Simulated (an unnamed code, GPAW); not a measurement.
# ZnH2S2 (model structure): what the settings do to the optical spectrum

How far do the settings move the optical read-outs of ZnH2S2 (model structure)? The cell was made here by substitution or stacking, whether or not such a phase is known. It was built so: All Mn replaced by Zn and O replaced by S in the P-3m1 structure of MnH2O2. The cell is first relaxed with the unnamed code.

Calculated with GPAW 26.7.0; DFT, revPBE, plane-wave PAW (GPAW data sets), scalar-relativistic, RPA, optical limit.

This is a report of a sequence of runs, with most program output left out.

### Step 1. The structure

It takes space group P-3m1 (No. 164, trigonal). The conventional cell has a = 3.786 Å, b = 3.786 Å, c = 5.219 Å, α = 90.00°, β = 90.00°, γ = 120.00°. Nearest to Zn lie 6 S at 2.48 Å. Nearest to S lie 1 H at 1.15 Å and 3 Zn at 2.48 Å. Nearest to H lie 1 S at 1.15 Å. All Mn replaced by Zn and O replaced by S in the P-3m1 structure of MnH2O2. Farther neighbours and most contacts between anions are not listed.

### Step 2. Relaxation

Spectra hang on bond lengths, so the cell is first brought to its minimum.

This step: DFT, revPBE, plane-wave PAW, default files, scalar-relativistic, relaxation (unnamed code).

The input, input.yaml:

```yaml
crystal:
  lattice:
    - [3.7858108127, 2.9e-09, 0.0]
    - [-1.8929054088, 3.2786083362, 0.0]
    - [0.0, 0.0, 5.21859459]
  atoms:
    - { symbol: Zn, position: [0.0, 0.0, 0.0] }
    - { symbol: S, position: [0.6666666667, 0.3333333333, 0.774] }
    - { symbol: S, position: [0.3333333333, 0.6666666667, 0.226] }
    - { symbol: H, position: [0.6666666667, 0.3333333333, 0.554] }
    - { symbol: H, position: [0.3333333333, 0.6666666667, 0.446] }
kpoints:
  mp_grid: { grid: [7, 7, 5] }
scf:
  occupations: { method: fermi_dirac, width: 0.05 }
hamiltonian:
  xc: revpbe
output:
  forces: true
  stress: true
  write_density: true
  write_potential: true
  elf: true
  volumetric_format: npy
relax:
  f_tol: 0.02
  max_steps: 50
  cell: {}
```

Run with:

```bash
dft run input.yaml --threads 1 --pin off --max-ram 4096MiB --backend cpu --events-out ev --progress --plain --runs-dir out
```

Elapsed: 39 s, on 1 thread of AMD EPYC 9R45, shared host; peak memory 0.44 GiB.

Step by step:

```tsv
step	energy less that of the first step (eV)	largest force component (eV/Å)	pressure (GPa)	volume (Å³)
1	0.0000	8.6396	24.60	64.77
2	-1.4025	3.1977	9.89	71.37
3	-1.7627	1.0187	2.84	76.73
4	-1.8138	0.1966	1.17	82.64
5	-1.8413	0.0098	0.01	83.52
6	-1.8445	0.0558	-0.11	84.46
7	-1.8449	0.0251	-0.06	84.64
8	-1.8450	0.0038	-0.02	84.52
9*	-1.8806	0.0242	0.37	84.52
10	-1.8908	0.0258	0.23	86.60
11	-1.9012	0.0748	0.31	89.98
12	-1.9062	0.0637	0.19	93.32
13	-1.9064	0.0356	0.08	96.02
14	-1.9064	0.0305	-0.07	96.00
15	-1.9064	0.0009	0.01	96.04
16*	-1.9162	0.0058	0.05	96.04
17	-1.9172	0.0132	0.06	97.67
18	-1.9177	0.0359	0.11	100.19
19	-1.9169	0.0688	0.16	103.53
20	-1.9169	0.0028	0.02	103.96
21	-1.9166	0.0013	0.01	104.59
22*	-1.9213	0.0011	0.01	104.59
```

Relaxation steps marked * repeat the geometry before them on a plane-wave basis chosen anew for their cell, so energy and pressure can jump there. Relaxation step 14 was tried and not accepted.

Forces are held to the 12 operations that the run works with; a distortion that breaks them can't arise in this run.

```tsv
cell as run	before	after	change
a (Å)	3.786	3.949	+4.3 %
b (Å)	3.786	3.949	+4.3 %
c (Å)	5.219	7.746	+48.4 %
volume (Å³/atom)	12.95	20.92	+61.5 %
```

The atoms that moved most (Å, as changes of fractional coordinates times the final cell):

```tsv
atom	dx	dy	dz	length
H4	0.000	0.000	0.895	0.895
H5	0.000	0.000	-0.895	0.895
S2	0.000	0.000	0.546	0.546
S3	0.000	0.000	-0.546	0.546
```

The relaxed structure:

```
Zn S H
1.0
     3.94868    0.00000    0.00000
    -1.97434    3.41966    0.00000
     0.00000    0.00000    7.74579
Zn S H
1 2 2
Direct
  0.00000 0.00000 0.00000
  0.66667 0.33333 0.84453
  0.33333 0.66667 0.15547
  0.66667 0.33333 0.66959
  0.33333 0.66667 0.33041
```

The relaxation ends with a largest force component of 0.0011 eV/Å and a pressure of 0.01 GPa.

### Step 3. Ground state

First the ground state: is it a metal or has it a gap?

This step: DFT, revPBE, plane-wave PAW (GPAW data sets), scalar-relativistic, ground state (GPAW 26.7.0).

The input, gs.py:

```python
from ase import Atoms
from ase.dft.bandgap import bandgap
from gpaw import GPAW, PW, FermiDirac

atoms = Atoms(['Zn', 'S', 'S', 'H', 'H'],
              cell=[[3.948684569489, 0.000000002972, 0.000000000000],
                    [-1.974342287319, 3.419661147223, 0.000000000000],
                    [0.000000000000, 0.000000000000, 7.745787753500]],
              scaled_positions=[[1.000000000000, 1.000000000000, 1.000000000000],
                                [0.666666666667, 0.333333333333, 0.844525607400],
                                [0.333333333333, 0.666666666667, 0.155474392600],
                                [0.666666666667, 0.333333333333, 0.669591902000],
                                [0.333333333333, 0.666666666667, 0.330408098000]],
              pbc=[True, True, True])
atoms.calc = GPAW(mode=PW(450), xc='revPBE', kpts={'size': (7, 7, 3), 'gamma': True},
                  occupations=FermiDirac(0.05), maxiter=150, txt='gs.txt')
print('energy (eV)', atoms.get_potential_energy())
print('Fermi level (eV)', atoms.calc.get_fermi_level())
print('valence electrons', atoms.calc.get_number_of_electrons())
print('gap (eV)', bandgap(atoms.calc, output=None)[0])
print('direct gap (eV)', bandgap(atoms.calc, direct=True, output=None)[0])
atoms.calc.write('gs.gpw')
```

Run with:

```bash
OMP_NUM_THREADS=1 python gs.py
```

This step gave:

```
energy                 : -16.42 eV
Fermi energy           : 1.647 eV
gap on the k-mesh      : 2.249 eV
direct gap on the mesh : 2.594 eV
electrons              : 26
```

There is a gap, 2.25 eV on this mesh (points off the mesh can give less), so no carriers' term is needed.

### Step 4. Bands for the response

At the fixed density, many empty bands are solved on the mesh of the response, since the spectrum sums over them.

This step: DFT, revPBE, plane-wave PAW (GPAW data sets), scalar-relativistic, bands at fixed density (GPAW 26.7.0).

The input, nscf.py:

```python
from ase.dft.bandgap import bandgap
from gpaw import GPAW, FermiDirac

calc = GPAW('gs.gpw').fixed_density(kpts={'size': (12, 12, 6), 'gamma': True}, nbands=54, convergence={'bands': 48},
                                    occupations=FermiDirac(0.001), txt='nscf.txt')
print('gap (eV)', bandgap(calc, output=None)[0])
print('direct gap (eV)', bandgap(calc, direct=True, output=None)[0])
print('top band over the Fermi level (eV)', min(calc.get_eigenvalues(kpt=k)[47] for k in range(len(calc.get_ibz_k_points()))) - calc.get_fermi_level())
calc.write('full.gpw', mode='all')
```

Run with:

```bash
OMP_NUM_THREADS=1 python nscf.py
```

Read-outs, printed or worked out from the files:

| Property | Result |
| --- | --- |
| gap on the k-mesh | 2.248 eV |

### Step 5. Dielectric function, RPA

Transitions between filled and empty bands, summed over the zone, give the optical response, so mesh, band count and broadening shape it.

The induced potential is part of this response.

This step: DFT, revPBE, plane-wave PAW (GPAW data sets), scalar-relativistic, RPA, optical limit (GPAW 26.7.0).

The input, df.py:

```python
from gpaw.response.df import DielectricFunction

df = DielectricFunction('full.gpw', frequencies={'type': 'nonlinear', 'domega0': 0.03, 'omega2': 8},
                        ecut=50,
                        eta=0.2,
                        nbands=48,
                        txt='df.txt')
for direction in ['x', 'z']:
    df.get_dielectric_function(xc='RPA', direction=direction, filename=f'df_{direction}.csv')
```

Run with:

```bash
OMP_NUM_THREADS=1 python df.py
```

Numbers from this step:

```
electronic dielectric constant ε∞, mean over x, y and z (by symmetry where fewer were run) : 3.291
main peak of Im epsilon, first axis                                                        : 5.318 eV
centre of weight of the strongest loss peak in the window                                  : 15.89 eV
```

The Im ε has structure finer than the step of the table below, so its rows give means over 1 eV, whole bins alone (the curve runs from 0 to 23.2 eV). Peaks (eV: height): E ∥ x 5.3: 5.73, 7.0: 3.97; E ∥ z 8.6: 2.21, 12.9: 2.62.

Values under the direct gap are tails of Lorentzian lines. The Im ε by photon energy; means over each step:

```tsv
photon energy (eV)	E ∥ x	E ∥ z
1	0.0436	0.00699
2	0.159	0.0164
3	1.03	0.0416
4	2.24	0.143
5	4.37	0.437
6	3.43	0.737
7	3.45	1.20
8	2.58	1.68
9	2.13	2.00
10	1.72	1.85
11	1.40	2.10
12	1.10	2.40
13	1.04	2.47
14	0.941	1.82
15	0.639	1.47
16	0.481	1.02
17	0.478	0.637
18	0.450	0.556
19	0.401	0.510
20	0.354	0.467
21	0.311	0.374
22	0.273	0.323
```

### Step 6. Coarser mesh, 6×6×6

The spectrum is a sum over the zone, so the mesh is the first thing to converge.

This step: DFT, revPBE, plane-wave PAW (GPAW data sets), scalar-relativistic, bands at fixed density (GPAW 26.7.0).

Changes to nscf.py since step 4:

```diff
@@ -3,3 +3,3 @@
 
-calc = GPAW('gs.gpw').fixed_density(kpts={'size': (12, 12, 6), 'gamma': True}, nbands=54, convergence={'bands': 48},
+calc = GPAW('gs.gpw').fixed_density(kpts={'size': (6, 6, 6), 'gamma': True}, nbands=54, convergence={'bands': 48},
                                     occupations=FermiDirac(0.001), txt='nscf.txt')
```

Run with:

```bash
OMP_NUM_THREADS=1 python nscf.py
```

Against step 4 (now k-mesh 6×6×6), the gap on the k-mesh stays at 2.25 eV.

### Step 7. Dielectric function on the coarser mesh, 6×6×6

A change of the response mesh tests the sum over the zone.

This step: DFT, revPBE, plane-wave PAW (GPAW data sets), scalar-relativistic, RPA, optical limit (GPAW 26.7.0).

Changes to df.py since step 5:

```diff
@@ -7,3 +7,3 @@
                         txt='df.txt')
-for direction in ['x', 'z']:
+for direction in ['x']:
     df.get_dielectric_function(xc='RPA', direction=direction, filename=f'df_{direction}.csv')
```

Run with:

```bash
OMP_NUM_THREADS=1 python df.py
```

This step gave:

* electronic dielectric constant ε∞ along x: 3.819
* centre of weight of the strongest loss peak in the window: 15.95 eV

The sum runs over mesh points 0.31 Å⁻¹ apart with no interpolation, so peaks are partly noise of the mesh and static values carry its error.

The Im ε has structure finer than the step of the table below, so its rows give means over 1 eV, whole bins alone (the curve runs from 0 to 23.2 eV). Peaks (eV: height): base run 5.3: 5.73, 7.0: 3.97; dielectric function on the coarser mesh, 6×6×6 5.3: 6.54, 6.6: 4.23.

The runs together. Im ε against photon energy; means over each step:

```tsv
photon energy (eV)	base run	dielectric function on the coarser mesh, 6×6×6
1	0.0436	0.0482
2	0.159	0.192
3	1.03	1.30
4	2.24	2.21
5	4.37	4.56
6	3.43	3.28
7	3.45	3.16
8	2.58	2.84
9	2.13	2.16
10	1.72	1.66
11	1.40	1.34
12	1.10	1.14
13	1.04	1.09
14	0.941	0.893
15	0.639	0.660
16	0.481	0.472
17	0.478	0.482
18	0.450	0.459
19	0.401	0.381
20	0.354	0.365
21	0.311	0.323
22	0.273	0.258
```

ε∞ along x goes from 3.75 to 3.82 and the centre of weight of the strongest loss peak goes from 15.9 to 16.0 eV.

### Step 8. What came out

```
electronic dielectric constant ε∞, mean over x, y and z (by symmetry where fewer were run) (RPA) : 3.29
main peak of Im epsilon, first axis                                                              : 5.32 eV
centre of weight of the strongest loss peak in the window, first axis                            : 15.9 eV
```

ε∞ moves in “dielectric function on the coarser mesh, 6×6×6, E ∥ x” (+2 %). On the mesh the gap is 2.25 eV and the least direct gap 2.59 eV, so on this mesh the band edges lie at different points. Excitons and phonon-assisted transitions are missing; revPBE gaps are as a rule too small, which pulls the onset down and ε∞ up. The sum runs over mesh points, so small or evenly spaced maxima can still be ripples of the mesh. The curves end at 23 eV, about where the summed bands run out. The cell grew by 61 % in the relaxation, which can come from the guessed start or, where layers or molecules are weakly bound, from the missing dispersion term; a larger cell lowers ε. In this version of GPAW the matrix elements of the optical limit are incomplete, which can lower ε − 1 by up to a tenth where first-row anions or d states rule, and shift it by more in d metals.

[Machine, clock and banner lines and Python warnings are left out of the logs.]

[Logs are printed without paths, hosts, clocks, repeated set-up lines and the standing remarks that a program may print on its own settings, such as how far it seeks lower states.]

[Hosts, paths, dates, database ids (printed as entryN), source tags and the programs' standing remarks are cut or masked in the printed files.]
